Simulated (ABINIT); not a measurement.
A series of runs on WO3 (Pm-3m).

Symmetry: Pm-3m, No. 221, cubic system. Conventional cell: a = 3.806 Å, b = 3.806 Å, c = 3.806 Å, α = 90.00°, β = 90.00°, γ = 90.00°. Nearest to W lie 6 O at 1.90 Å. Nearest to O lie 2 W at 1.90 Å. Farther neighbours and most contacts between anions are not listed.

```
W O
1.0
     3.80620    0.00000    0.00000
     0.00000    3.80620    0.00000
     0.00000    0.00000    3.80620
W O
1 3
Direct
  0.00000 0.00000 0.00000
  0.00000 0.00000 0.50000
  0.00000 0.50000 0.00000
  0.50000 0.00000 0.00000
```

The cell and positions are those that the Materials Project relaxed with its own functionals (PBE, PBE+U or r2SCAN), kept fixed. Spin-orbit coupling is left out unless a run names it.

G0W0 on LDA (4×4×4 mesh, Godby-Needs plasmon pole), bands and screening cutoff raised together. Program: ABINIT 10.8.3.

| run | 1000 / bands | G0W0 gap (eV) |
| --- | --- | --- |
| 706 bands, screening to 390.5 eV | 1.416 | 1.422 |
| 481 bands, screening to 300.4 eV | 2.079 | 1.408 |
| 214 bands, screening to 170.3 eV | 4.673 | 1.392 |
| 141 bands, screening to 125.2 eV | 7.092 | 1.427 |

Q: Fit the values against 1000 / bands by a straight line and predict the withheld run, 318 bands, screening to 225.3 eV (1000 / bands = 3.145). How good is the prediction?

Least squares: the means are x = 3.815 and y = 1.412 eV; Σ(x − x̄)(y − ȳ) = 0.01496 and Σ(x − x̄)² = 20.24, so the slope is 0.0007389.

G0W0: 1.409 +0.00074 x eV, with an r.m.s. residual of 0.014 eV. It predicts 1.412 eV; the run gave 1.392 eV, a miss of −0.020 eV, 57 % of the range of the series. The form is too simple for this series: the cheapest rung is not yet where the law holds.

With all rows in place the slope between neighbours lies between -0.02113 and +0.01447, so the series is no line and its intercept is not to be trusted.

Limits: not at the basis limit; no spin-orbit coupling; coarse k mesh.

Measured cost of this study's runs, whether or not they are used above (ABINIT, LDA, WO3, 4 atoms, cutoff 36 Ha), all on 4 MPI ranks of Arm Neoverse V1, shared host:

| run | k-mesh | bands | screening cutoff | frequencies | wall time |
| --- | --- | --- | --- | --- | --- |
| SCF | 6×6×6 | – | – | – | 23 s |
| states at fixed density | 4×4×4 | 1025 | – | – | 2.8 min |
| screening | 4×4×4 | 141 | 4.6 Ha | plasmon pole | 68 s |
| G0W0 self-energy | 4×4×4 | 141 | 4.6 Ha | plasmon pole | 23 s |
| screening | 4×4×4 | 214 | 6.3 Ha | plasmon pole | 2.1 min |
| G0W0 self-energy | 4×4×4 | 214 | 6.3 Ha | plasmon pole | 57 s |
| screening | 4×4×4 | 318 | 8.3 Ha | plasmon pole | 6 min |
| G0W0 self-energy | 4×4×4 | 318 | 8.3 Ha | plasmon pole | 3.7 min |
| screening | 4×4×4 | 481 | 11 Ha | plasmon pole | 15 min |
| G0W0 self-energy | 4×4×4 | 481 | 11 Ha | plasmon pole | 11 min |
| screening | 4×4×4 | 706 | 14.3 Ha | plasmon pole | 39 min |
| G0W0 self-energy | 4×4×4 | 706 | 14.3 Ha | plasmon pole | 36 min |

Each time is that of one step. Some steps read the files of earlier runs, which need not all be listed here.

[Paths, hosts, dates, memory and timing lines, banners, echoed tables and standing remarks are left out of the program output.]

[Logs are printed without paths, hosts, clocks, repeated set-up lines and the standing remarks that a program may print on its own settings, such as how far it seeks lower states.]

[Runs of the session that timed out or met a known fault of the program may be left out.]

[Hosts, paths, dates, database ids (printed as entryN), source tags and the programs' standing remarks are cut or masked in the printed files.]

[G0W0 gaps are taken among the corrected bands and points alone; a level outside them can change the order at an edge.]

[Where the unnamed code stands beside ABINIT at settings called matched, ABINIT's density can come from a denser mesh and the files from another edition; pairs whose starting gaps differed by over 0.03 eV were left out, so agreement reads better than it is.]
